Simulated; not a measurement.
# Angle-resolved view of the (001) face of hcp Cd (6-atom slab), part 2 of 2

Aim: the bands that angle-resolved photoemission would see on the (001) face of hcp Cd (6-atom slab), and the vacuum level. Spin–orbit coupling is left out of the bands unless a step names it.

DFT, PBEsol, plane-wave PAW, default files, scalar-relativistic.

So far, work function, upper face (eV): step 3 (relaxation) 3.89.

### Step 4. Layer-resolved bands, DOS and potential

The main run: bands along the zone's path, each state's share in the top and middle regions, the DOS and the planar potential.

Contents of input.yaml:

```yaml
crystal:
  lattice:
    - [2.97887, 0.0, 0.0]
    - [-1.489435, 2.5797770946, 0.0]
    - [0.0, 0.0, 28.044125]
  atoms:
    - { symbol: Cd, position: [0.3333333333, 0.6666666667, 0.7468658439] }
    - { symbol: Cd, position: [0.6666666667, 0.3333333333, 0.648377782] }
    - { symbol: Cd, position: [0.3333333333, 0.6666666667, 0.550078671] }
    - { symbol: Cd, position: [0.6666666667, 0.3333333333, 0.449921329] }
    - { symbol: Cd, position: [0.3333333333, 0.6666666667, 0.351622218] }
    - { symbol: Cd, position: [0.6666666667, 0.3333333333, 0.2531341561] }
kpoints:
  mp_grid: { grid: [18, 18, 1] }
scf:
  occupations: { method: fermi_dirac, width: 0.05 }
  n_extra_bands: 9
hamiltonian:
  xc: pbesol
  pseudopotentials: { kind: paw }
output:
  forces: true
  write_potential: true
  volumetric_format: []
  efg: { contact_densities: true }
  dos:
    projected: true
    de: 0.05
    e_range: [-30, 12]
    method: { smearing: { sigma: 0.15, scheme: gaussian } }
  eigenstates:
    kpoints:
      - [0.33333333, 0.33333333, 0.0]
      - [0.31666667, 0.31666667, 0.0]
      - [0.3, 0.3, 0.0]
      - [0.28333333, 0.28333333, 0.0]
      - [0.26666667, 0.26666667, 0.0]
      - [0.25, 0.25, 0.0]
      # [... 40 more points ...]
      - [0.36666667, 0.26666667, 0.0]
      - [0.35, 0.3, 0.0]
    e_range: [-8.0, 4.0]
    unfold:
      supercell_matrix: [[1, 0, 0], [0, 1, 0], [0, 0, 1]]
      layers:
        axis: 3
        edges: [0.110502, 0.302378, 0.450756, 0.549244, 0.697622, 0.889498]
```

Command:

```bash
dft run input.yaml --threads 4 --pin off --max-ram 12288MiB --backend cpu --events-out ev --progress --plain --runs-dir out
```

Numbers of over 12 decimals in the logs are rounded to 6 here.

The log of the run:

```text
[...]
Cd: output.efg is read without spin–orbit coupling, which moves field gradients at and beside such atoms by some per cent and up to a factor of two; PAW files take it under magnetization.noncollinear and magnetization.spin_orbit
[...]
Crystal: 6 atoms, lattice volume = 215.514 Å³
Basis set: ecut = 420 eV, 4077 PW (Γ), exchange–correlation on 40×40×384 points (8 copies of the dense FFT grid, shifted against one another)
Bands: 69, of which v1, the nominal top of the filled ones, is band 60 counted from 1 (59 counted from 0)
Symmetry: 12 space group operations
[...]
k-points: 37 of 324
[...]
SCF iter   1: F=—  HF=-49104.061397 eV  |F-HF|=—  |Δ(HF+E_count)|=         —  Δρ=4.18e-3  dr2=5.98e-2  ethr=1.77e-3  ⟨swp⟩=8.2  Hψ=10004  notcnv=0  defer=19
[...]
SCF iter   7: F=-49104.046302 eV  HF=-49104.046302 eV  |F-HF|=4.06e-9  |Δ(HF+E_count)|=   2.62e-9  Δρ=2.49e-6  dr2=2.48e-8  ethr=8.33e-11  ⟨swp⟩=16.6  Hψ=18598  notcnv=0
SCF 1 converged in 7 iterations: F = -49104.046302 eV  dr2 = 2.48e-8
[...]
SCF converged after 7 iterations
Free energy (F): -49104.046302 eV
[...]
Internal energy: -49104.039136 eV  (E = F + TS)
E sigma→0 (E₀):  -49104.042719 eV
Entropy (-TS):   -0.007166 eV (-1.194 meV/atom)
Fermi energy:    7.163651 eV
[...]
--- Forces (eV/Å), atoms counted from 1 ---
  atom   1  Cd     0.00000000     0.00000000    -0.03154497
  atom   2  Cd     0.00000000    -0.00000000     0.00188283
  atom   3  Cd    -0.00000000     0.00000000    -0.04292992
  atom   4  Cd    -0.00000000    -0.00000000     0.04292992
  atom   5  Cd     0.00000000     0.00000000    -0.00188283
  atom   6  Cd     0.00000000    -0.00000000     0.03154497
  max |Σ_I F_I| component: 3.70e-17 eV/Å
--- PAW observables at the nuclei: V_zz in 10²¹ V/m², potentials from the cell's mean, atoms counted from 1 ---
  atom   1  Cd V_zz =   +11.759272   η = 0.0000   by run symmetry: allowed
            electrostatic potential = -7702.394492 V   contact ρ = 1034420.405215 e/Å³
  atom   2  Cd V_zz =    +6.491396   η = 0.0000   by run symmetry: allowed
            electrostatic potential = -7702.270415 V   contact ρ = 1034417.870974 e/Å³
  atom   3  Cd V_zz =    +6.461378   η = 0.0000   by run symmetry: allowed
            electrostatic potential = -7702.255722 V   contact ρ = 1034416.426785 e/Å³
  atom   4  Cd V_zz =    +6.461378   η = 0.0000   by run symmetry: allowed
            electrostatic potential = -7702.255722 V   contact ρ = 1034416.426785 e/Å³
  atom   5  Cd V_zz =    +6.491396   η = 0.0000   by run symmetry: allowed
            electrostatic potential = -7702.270415 V   contact ρ = 1034417.870974 e/Å³
  atom   6  Cd V_zz =   +11.759272   η = 0.0000   by run symmetry: allowed
            electrostatic potential = -7702.394492 V   contact ρ = 1034420.405215 e/Å³
--- Band table (eV; the first three rows and the last of 37) ---
  k-point 0: bands = [... 56 lower, -0.4798, 0.4790, 1.7683, 3.2576, 4.7969, 6.6612, 8.5980, 10.2281, ... 5 higher]
  k-point 1: bands = [... 56 lower, -0.3865, 0.5660, 1.8484, 3.3198, 4.9057, 6.7439, 8.6718, 10.2977, ... 5 higher]
  k-point 2: bands = [... 56 lower, -0.1343, 0.8132, 2.0807, 3.5058, 5.2233, 6.9908, 8.8920, 10.5056, ... 5 higher]
  k-point 36: bands = [... 56 lower, 7.5418, 7.5418, 7.6167, 8.0416, 8.2015, 8.2015, 8.7359, 9.0725, ... 5 higher]
```

The job ended after 14 s (4 threads of Arm Neoverse V2, shared host; peak memory 0.91 GiB; 54 s of CPU time).

This step gave:

| Property | Result |
| --- | --- |
| free energy | -49104.0463 eV |
| energy at zero smearing | -49104.0427 eV |
| smearing term TS | 0.007166 eV |
| Fermi energy | 7.164 eV |
| zero of energy | Fermi level |
| share of occupied states in no projected shell | 0.0443 of the occupied states in the window |
| DOS at the Fermi level | 0.8861 states/eV/cell |
| work function, upper face | 3.953 eV |
| work function, lower face | 3.953 eV |

A(k,E), total over k along the path and E. Zero: Fermi level.

Values in eV⁻¹, 12 rows by 16 columns, each cell a mean:
```
3.20 2.58 0.79 0.46 0.78 0.45 0.29 0.33 0.72 0.51 1.09 1.89 1.15 1.51 1.92 3.14
3.72 1.40 0.59 0.69 0.30 0.70 0.89 0.84 0.39 0.57 0.73 1.75 2.06 2.21 2.10 3.28
3.53 0.98 0.24 0.64 0.77 0.29 0.19 0.21 0.59 0.61 0.60 1.24 2.49 2.23 1.84 3.46
1.74 1.00 0.51 0.50 0.45 0.82 0.87 0.88 0.54 0.66 0.23 0.95 0.86 0.94 2.58 2.73
0.88 1.07 0.85 0.24 0.70 0.32 0.24 0.23 0.63 0.39 0.53 1.05 2.48 3.20 3.00 0.49
0.24 1.41 0.89 0.72 0.25 0.81 0.81 0.87 0.48 0.39 0.82 1.07 2.68 2.45 0.54 0.13
0.08 1.14 0.96 0.78 0.79 0.32 0.35 0.30 0.54 0.79 0.85 1.26 0.91 0.30 0.12 0.07
0.04 0.53 1.26 0.86 0.61 0.86 0.91 0.91 0.66 0.80 0.92 1.35 0.21 0.10 0.06 0.04
0.03 0.11 1.31 0.99 0.82 0.66 0.36 0.47 0.88 0.79 1.18 0.86 0.07 0.05 0.04 0.03
0.02 0.04 0.68 1.24 0.91 0.65 0.89 0.79 0.69 1.03 1.39 0.22 0.04 0.03 0.03 0.02
0.02 0.03 0.13 1.30 1.08 0.97 0.90 0.95 0.98 1.30 0.78 0.05 0.03 0.02 0.02 0.02
0.01 0.02 0.04 0.53 1.37 0.99 0.93 0.95 1.16 1.23 0.15 0.03 0.02 0.02 0.01 0.01
```
Columns: k along the path (Å⁻¹) from 0 to 3.33; rows upwards: E (eV) from -7.7 to 2.65.

A(k,E), top over k along the path and E. Zero: Fermi level.

Values in eV⁻¹, 12 rows by 16 columns, each cell a mean:
```
0.70 0.31 0.16 0.12 0.21 0.12 0.07 0.08 0.19 0.13 0.21 0.33 0.21 0.25 0.31 0.64
0.66 0.15 0.10 0.17 0.08 0.18 0.23 0.21 0.10 0.14 0.14 0.28 0.36 0.42 0.45 0.65
0.46 0.17 0.04 0.12 0.19 0.07 0.05 0.05 0.14 0.14 0.10 0.17 0.50 0.47 0.41 0.54
0.21 0.21 0.08 0.09 0.09 0.19 0.20 0.20 0.12 0.12 0.04 0.13 0.17 0.22 0.53 0.25
0.09 0.23 0.15 0.04 0.13 0.06 0.05 0.05 0.12 0.07 0.08 0.20 0.55 0.61 0.28 0.04
0.02 0.23 0.19 0.11 0.05 0.16 0.17 0.17 0.09 0.06 0.14 0.24 0.28 0.19 0.05 0.02
0.01 0.15 0.22 0.15 0.13 0.06 0.07 0.06 0.10 0.13 0.18 0.25 0.09 0.03 0.01 0.01
0.01 0.05 0.24 0.19 0.12 0.16 0.18 0.17 0.12 0.17 0.21 0.19 0.02 0.01 0.01 0.01
0.00 0.01 0.17 0.23 0.17 0.14 0.07 0.10 0.18 0.18 0.24 0.09 0.01 0.01 0.01 0.00
0.00 0.01 0.06 0.23 0.21 0.14 0.18 0.16 0.16 0.23 0.19 0.02 0.01 0.00 0.00 0.00
0.00 0.00 0.01 0.15 0.23 0.22 0.21 0.22 0.22 0.22 0.07 0.01 0.00 0.00 0.00 0.00
0.00 0.00 0.01 0.05 0.19 0.21 0.20 0.21 0.21 0.13 0.01 0.00 0.00 0.00 0.00 0.00
```
Columns: k along the path (Å⁻¹) from 0 to 3.33; rows upwards: E (eV) from -7.7 to 2.65.

A(k,E), middle over k along the path and E. Zero: Fermi level.

Ten even steps from '0' (0.00 eV⁻¹) to '9' (0.75 eV⁻¹), each cell a mean:
```
476511001000000011014422223465
677211000100000110013422233475
675010100011111000103434445356
873001010000000001111345543459
952101101000000011010264455258
931100101210001210100124421459
331110010022222101100221113585
221120011000100011001231135851
032111001100000020012135579610
013111100110001200021138995100
013211210012221000211136631000
002311120000000002111232100000
001321112100000121111230000000
000321110121112101212320000000
000232121001110012113300000000
000032102200000121122200000000
000023210132223201133000000000
000003311011221011322000000000
000002231100000112231000000000
000000323111111122320000000000
000000132321111322300000000000
000000032133333113100000000000
```
Columns: k along the path (Å⁻¹) from 0 to 3.33; rows upwards: E (eV) from -7.7 to 2.65.

Peaks of A(k,E) at the labelled points: for each region the eleven nearest the zero at most, each over 6 % of that point's highest, and the highest may be left out; weight and spread sum the levels within three half widths or 0.3 eV, so near peaks share levels. Peaks of the spectral function, the first 40 of 53 rows:

| point | weight on | E (eV) | A (1/eV) | weight near the peak | rms spread of levels (eV) |
| --- | --- | --- | --- | --- | --- |
| K | total | 0.06 | 4.64 | 5 | 0.187 |
| K | total | 0.4 | 6.007 | 6 | 0.289 |
| K | total | 1 | 5.246 | 5 | 0.359 |
| K | total | 1.9 | 4.34 | 4 | 0.282 |
| K | total | 2.34 | 2.776 | 3 | 0.215 |
| K | top | 0.4 | 0.61 | 0.512 | 0.287 |
| K | top | 1.02 | 1.017 | 0.878 | 0.301 |
| K | top | 1.9 | 1.048 | 1.001 | 0.283 |
| K | top | 2.34 | 0.686 | 0.766 | 0.217 |
| K | middle | 0.04 | 1.08 | 0.961 | 0.2 |
| K | middle | 0.42 | 0.882 | 1.002 | 0.239 |
| K | middle | 1.02 | 0.884 | 0.965 | 0.401 |
| K | middle | 1.58 | 0.57 | 0.834 | 0.366 |
| K | middle | 1.88 | 0.512 | 0.528 | 0.304 |
| K | middle | 2.36 | 0.357 | 0.312 | 0.222 |
| Γ | total | -7.64 | 1.68 | 1 | 0 |
| Γ | total | -6.68 | 1.71 | 1 | 0 |
| Γ | total | -5.4 | 1.681 | 1 | 0 |
| Γ | total | -3.9 | 1.668 | 1 | 0 |
| Γ | total | -2.36 | 1.655 | 1 | 0 |
| Γ | total | -0.5 | 1.646 | 1 | 0 |
| Γ | total | 1.44 | 1.653 | 1 | 0 |
| Γ | top | -7.64 | 0.362 | 0.215 | 0 |
| Γ | top | -6.68 | 0.403 | 0.237 | 0 |
| Γ | top | -5.4 | 0.345 | 0.205 | 0 |
| Γ | top | -3.9 | 0.326 | 0.194 | 0 |
| Γ | top | -2.36 | 0.339 | 0.205 | 0 |
| Γ | top | -0.5 | 0.37 | 0.225 | 0 |
| Γ | top | 1.44 | 0.419 | 0.255 | 0 |
| Γ | middle | -7.64 | 0.42 | 0.258 | 0 |
| Γ | middle | -6.68 | 0.148 | 0.076 | 0 |
| Γ | middle | -5.4 | 0.335 | 0.204 | 0 |
| Γ | middle | -3.9 | 0.21 | 0.125 | 0 |
| Γ | middle | -2.36 | 0.22 | 0.133 | 0 |
| Γ | middle | -0.5 | 0.278 | 0.171 | 0 |
| Γ | middle | 1.44 | 0.16 | 0.096 | 0 |
| M | total | -1.84 | 4.402 | 6 | 0.364 |
| M | total | -1.34 | 3.842 | 4 | 0.244 |
| M | total | 0.28 | 3.452 | 2 | 0.037 |
| M | total | 1 | 2.865 | 2 | 0.114 |

The DOS has structure finer than the step of the table below, so its rows give means over 0.5 eV, whole bins alone (the curve runs from -11.9 to 2.92 eV). Peaks (eV: height): total -8.57: 45.8; Cd 4d -8.57: 45.3; Cd 5s -5.17: 1.44, -4.47: 1.55, -3.67: 1.73, -2.58: 1.61; Cd 5p* -0.57: 1.65, 0.42: 1.71, 1.93: 2.40, 2.42: 2.33.

* holds the states left over by the projection beside any projected weight of its own. Table of DOS by E, zero at the Fermi level; means over each step; values in states/eV/cell:

| E (eV) | total | Cd 4d | Cd 5s | Cd 5p* |
| --- | --- | --- | --- | --- |
| -11.0 | 0 | 0 | 0 | 0 |
| -10.5 | 0.0105 | 0.0103 | 1.9e-4 | 1.0e-5 |
| -10.0 | 5.53 | 5.37 | 0.152 | 0.00761 |
| -9.5 | 31.9 | 31.3 | 0.565 | 0.0663 |
| -9.0 | 37.5 | 36.9 | 0.497 | 0.0730 |
| -8.5 | 39.7 | 39.1 | 0.525 | 0.0468 |
| -8.0 | 6.37 | 5.86 | 0.495 | 0.00827 |
| -7.5 | 0.735 | 0.0912 | 0.635 | 0.00894 |
| -7.0 | 0.802 | 0.0820 | 0.707 | 0.0129 |
| -6.5 | 1.04 | 0.0991 | 0.916 | 0.0255 |
| -6.0 | 1.09 | 0.0916 | 0.960 | 0.0336 |
| -5.5 | 1.22 | 0.0965 | 1.07 | 0.0541 |
| -5.0 | 1.26 | 0.0915 | 1.09 | 0.0771 |
| -4.5 | 1.58 | 0.104 | 1.35 | 0.121 |
| -4.0 | 1.29 | 0.0762 | 1.08 | 0.134 |
| -3.5 | 1.94 | 0.109 | 1.58 | 0.249 |
| -3.0 | 1.57 | 0.0735 | 1.21 | 0.285 |
| -2.5 | 1.98 | 0.0726 | 1.38 | 0.519 |
| -2.0 | 1.88 | 0.0533 | 1.06 | 0.766 |
| -1.5 | 2.10 | 0.0482 | 1.05 | 0.992 |
| -1.0 | 1.83 | 0.0345 | 0.693 | 1.10 |
| -0.5 | 2.18 | 0.0330 | 0.703 | 1.44 |
| 0.0 | 1.20 | 0.0172 | 0.315 | 0.872 |
| 0.5 | 2.44 | 0.0440 | 1.00 | 1.39 |
| 1.0 | 2.36 | 0.0387 | 1.04 | 1.28 |
| 1.5 | 2.56 | 0.0294 | 0.811 | 1.72 |
| 2.0 | 2.82 | 0.0233 | 0.649 | 2.15 |
| 2.5 | 2.66 | 0.0188 | 0.456 | 2.18 |

This run's widths, added to any smearing of the DOS itself: Gaussian 0.35 eV, Lorentzian 0.05 eV plus 0.03 an eV of depth. Table of intensity by binding energy, zero at the Fermi level; values in % of the maximum within 13 eV:

| binding energy (eV) | 21.2 eV | 60 eV | 150 eV | 1486.7 eV | 5414.7 eV |
| --- | --- | --- | --- | --- | --- |
| -1 | 0.0955 | 0.0897 | 0.105 | 0.0967 | 0.120 |
| 0 | 0.369 | 0.144 | 0.401 | 0.266 | 0.677 |
| 1 | 0.825 | 0.276 | 1.25 | 0.706 | 2.29 |
| 2 | 0.751 | 0.385 | 1.67 | 0.900 | 2.96 |
| 3 | 0.647 | 0.508 | 1.87 | 1.03 | 3.22 |
| 4 | 0.699 | 0.633 | 1.88 | 1.10 | 3.08 |
| 5 | 0.906 | 0.875 | 2.06 | 1.31 | 3.18 |
| 6 | 1.37 | 1.35 | 2.35 | 1.73 | 3.33 |
| 7 | 2.99 | 3.01 | 3.72 | 3.25 | 4.45 |
| 8 | 28.8 | 30.0 | 29.6 | 28.6 | 29.1 |
| 9 | 93.6 | 92.4 | 93.1 | 93.8 | 93.8 |
| 10 | 24.2 | 22.2 | 23.5 | 24.7 | 24.9 |
| 11 | 2.61 | 2.50 | 2.58 | 2.64 | 2.66 |

Maxima picked by a test of local sharpness, so broad peaks and shoulders can be missing; peaks within 0.45 eV of a curve's cut are left out. Valence peaks, by row:

| photon energy (eV) | binding energy (eV) | height (% of the maximum within 13 eV) | main shell | its share (%) |
| --- | --- | --- | --- | --- |
| 21.2 | 8.75 | 100 | Cd 4d | 99.96 |
| 60 | 8.7 | 100 | Cd 4d | 99.98 |
| 150 | 8.7 | 100 | Cd 4d | 99.44 |
| 1487 | 8.75 | 100 | Cd 4d | 99.77 |
| 5415 | 8.75 | 100 | Cd 4d | 98.85 |

The planar mean, electrostatic potential oscillates, so the rows of the table below give means over windows of 2.78 Å about each position, cut where the curve ends. Its maxima inside the range that stand out by 2 % of the span (Å: eV): 8.5: 1.24, 11.2: 1.19, 14.0: 1.40, 16.8: 1.19, 19.6: 1.24. Its minima: 7.2: -11.0, 9.9: -11.1, 12.6: -11.2, 15.5: -11.2, 18.1: -11.1, 20.9: -11.0.

From the Fermi level. Table of planar mean, electrostatic potential by z; means over each step:

| z (Å) | planar mean, electrostatic potential (eV) |
| --- | --- |
| 1.39 | 3.95 |
| 4.17 | 3.81 |
| 6.95 | -4.51 |
| 9.73 | -4.82 |
| 12.51 | -4.82 |
| 15.29 | -4.81 |
| 18.07 | -4.82 |
| 20.85 | -4.63 |
| 23.63 | 3.68 |
| 26.41 | 3.95 |

The broadened DOS, unweighted empty DOS by E, zero at the Fermi level; read off at these points:

E (eV), broadened DOS, unweighted empty DOS (states/eV/cell) and a bar:
```
    -0.93       0.00 
    -0.72       0.00 
    -0.62       0.00 
    -0.42       0.03 
    -0.33       0.08 #
    -0.12       0.37 ####
    -0.03       0.67 #######
     0.17       1.49 ###############
     0.28       1.88 ###################
     0.47       2.32 ########################
     0.57       2.33 ########################
     0.78       2.28 ########################
     0.88       2.31 ########################
     1.07       2.37 #########################
     1.18       2.37 ########################
     1.38       2.43 #########################
     1.48       2.55 ##########################
     1.68       2.82 #############################
     1.77       2.90 ##############################
     1.88       2.90 ##############################
     1.98       2.85 #############################
     2.08       2.76 #############################
     2.27       2.65 ###########################
```

The spectra weight each projected shell by its atomic cross section (Dirac–Hartree–Slater) and angular factor, for unpolarised light with the analyser at 60° from the beam. Broadening, on top of any smearing of the DOS itself: a Gaussian of 0.35 eV and a Lorentzian of 0.05 eV plus 0.03 times the binding energy (full widths), Fermi edge at 300 K. Each atom is damped by exp[−depth/(λ cos θ)], θ = 0° from the normal, λ from the universal curve. Curves are cut 10 eV under the photon energy, above any shell that the free atom's threshold puts out of reach, or at the lower edge of the window: 11.2 eV at 21.2 eV, 11.9 eV at 60 eV, 11.9 eV at 150 eV, 11.9 eV at 1486.7 eV and 11.9 eV at 5414.7 eV. A star in tables and legends marks shells that hold the states left over by the projection (4.4 % of the filled ones), a stand-in for orbitals that the files don't project on. Dipole terms alone, which is rough above 3 keV; no background, satellites or final-state effects.

Share of each shell in the spectrum's area (%), by photon energy:

| shell | 21.2 eV | 60 eV | 150 eV | 1486.7 eV | 5414.7 eV |
| --- | --- | --- | --- | --- | --- |
| Cd 5s | 0.1 | 0.2 | 5.4 | 2.2 | 10.0 |
| Cd 4d | 98.9 | 99.8 | 94.2 | 97.6 | 89.3 |

Cross sections used, in Mb an electron:

| shell | 21.2 eV | 60 eV | 150 eV | 1486.7 eV | 5414.7 eV |
| --- | --- | --- | --- | --- | --- |
| Cd 5s | 0.0084 | 0.029 | 0.012 | 3.6e-4 | 3.2e-5 |
| Cd 4d | 0.96 | 2.1 | 0.037 | 0.0026 | 4.5e-5 |

Regions along c: top from 19.6 to 24.9 Å, middle from 12.6 to 15.4 Å. The middle region lies between layers and holds no atom.

States with weight above 0.08 nearest the zero at K of the zone, within the window kept, -7.9 to 2.7 eV (levels that the program groups as degenerate share a row):

| E (eV) | weight, total | weight, top | weight, middle |
| --- | --- | --- | --- |
| 0.03 | 2.00 | 0.08 | 0.57 |
| 0.38 | 2.00 | 0.24 | 0.11 |
| 0.45 | 1.00 | 0.04 | 0.28 |
| 0.88 | 1.00 | 0.14 | 0.04 |
| 1.04 | 2.00 | 0.46 | 0.43 |
| 1.57 | 1.00 | 0.23 | 0.21 |
| 1.91 | 2.00 | 0.50 | 0.19 |
| 2.37 | 1.00 | 0.27 | 0.12 |

States with weight above 0.08 nearest the zero at Γ of the zone, within the window kept, -7.9 to 2.7 eV (levels that the program groups as degenerate share a row):

| E (eV) | weight, total | weight, top | weight, middle |
| --- | --- | --- | --- |
| -7.64 | 1.00 | 0.21 | 0.26 |
| -6.68 | 1.00 | 0.24 | 0.08 |
| -5.39 | 1.00 | 0.20 | 0.20 |
| -3.91 | 1.00 | 0.19 | 0.12 |
| -2.37 | 1.00 | 0.20 | 0.13 |
| -0.50 | 1.00 | 0.23 | 0.17 |
| 1.43 | 1.00 | 0.26 | 0.10 |

States with weight above 0.08 nearest the zero at M of the zone, within the window kept, -7.9 to 2.7 eV (levels that the program groups as degenerate share a row):

| E (eV) | weight, total | weight, top | weight, middle |
| --- | --- | --- | --- |
| -2.03 | 1.00 | 0.10 | 0.04 |
| -1.87 | 1.00 | 0.02 | 0.37 |
| -1.75 | 1.00 | 0.06 | 0.14 |
| -1.37 | 1.00 | 0.35 | 0.06 |
| -1.29 | 1.00 | 0.32 | 0.09 |
| 0.24 | 1.00 | 0.21 | 0.20 |
| 0.31 | 1.00 | 0.20 | 0.14 |
| 0.92 | 1.00 | 0.22 | 0.10 |
| 1.15 | 1.00 | 0.21 | 0.19 |
| 1.65 | 1.00 | 0.10 | 0.20 |

The largest force component on a free atom is 0.032 eV/Å, a little over the usual target of 0.03 eV/Å. The work function differs by 0.07 eV from that of the relaxation's coarser mesh, a measure of the mesh error. At the Fermi level the DOS is 0.89 states/eV a cell.

### Step 5. What came out

```
work function                                                                 : 3.95 eV
Cd 4d centre of the filled part above −10 eV, from the plotted curve, layer 1 : -8.81 eV
Cd 4d centre of the filled part above −10 eV, from the plotted curve, layer 3 : -8.96 eV
```

In words: The Fermi level of the (001) face of hcp Cd (6-atom slab) lies 3.95 eV below the vacuum. These regions are too coarse for a count of the upper face's surface states. At 21.2 eV the valence spectrum has its highest listed peak within 10.8 eV at 8.8 eV (Cd 4d). At 1486.7 eV the valence spectrum has its highest listed peak within 11.5 eV at 8.8 eV (Cd 4d). The shell named is the one with most of the intensity, cross sections included, not always the one with most states there. Semilocal functionals put filled localised shells such as Cd 4d too near the top of the filled states. Small or evenly spaced maxima in the DOS and spectra can be ripples of the k-mesh or the slab's few quantum-well levels. Spin–orbit coupling is left out, which matters for the heavy atoms here. The slab's own atoms span 13.8 Å, so bulk bands appear as a few quantum-well levels, and states of the two faces can mix.

[Logs are printed without paths, hosts, clocks, repeated set-up lines and the standing remarks that a program may print on its own settings, such as how far it seeks lower states.]

[Hosts, paths, dates, database ids (printed as entryN), source tags and the programs' standing remarks are cut or masked in the printed files.]

[Maps of the electrostatic potential energy from the program leave out the sawtooth potential of an applied field or a dipole correction, so their vacuum need not be flat; work functions include it.]
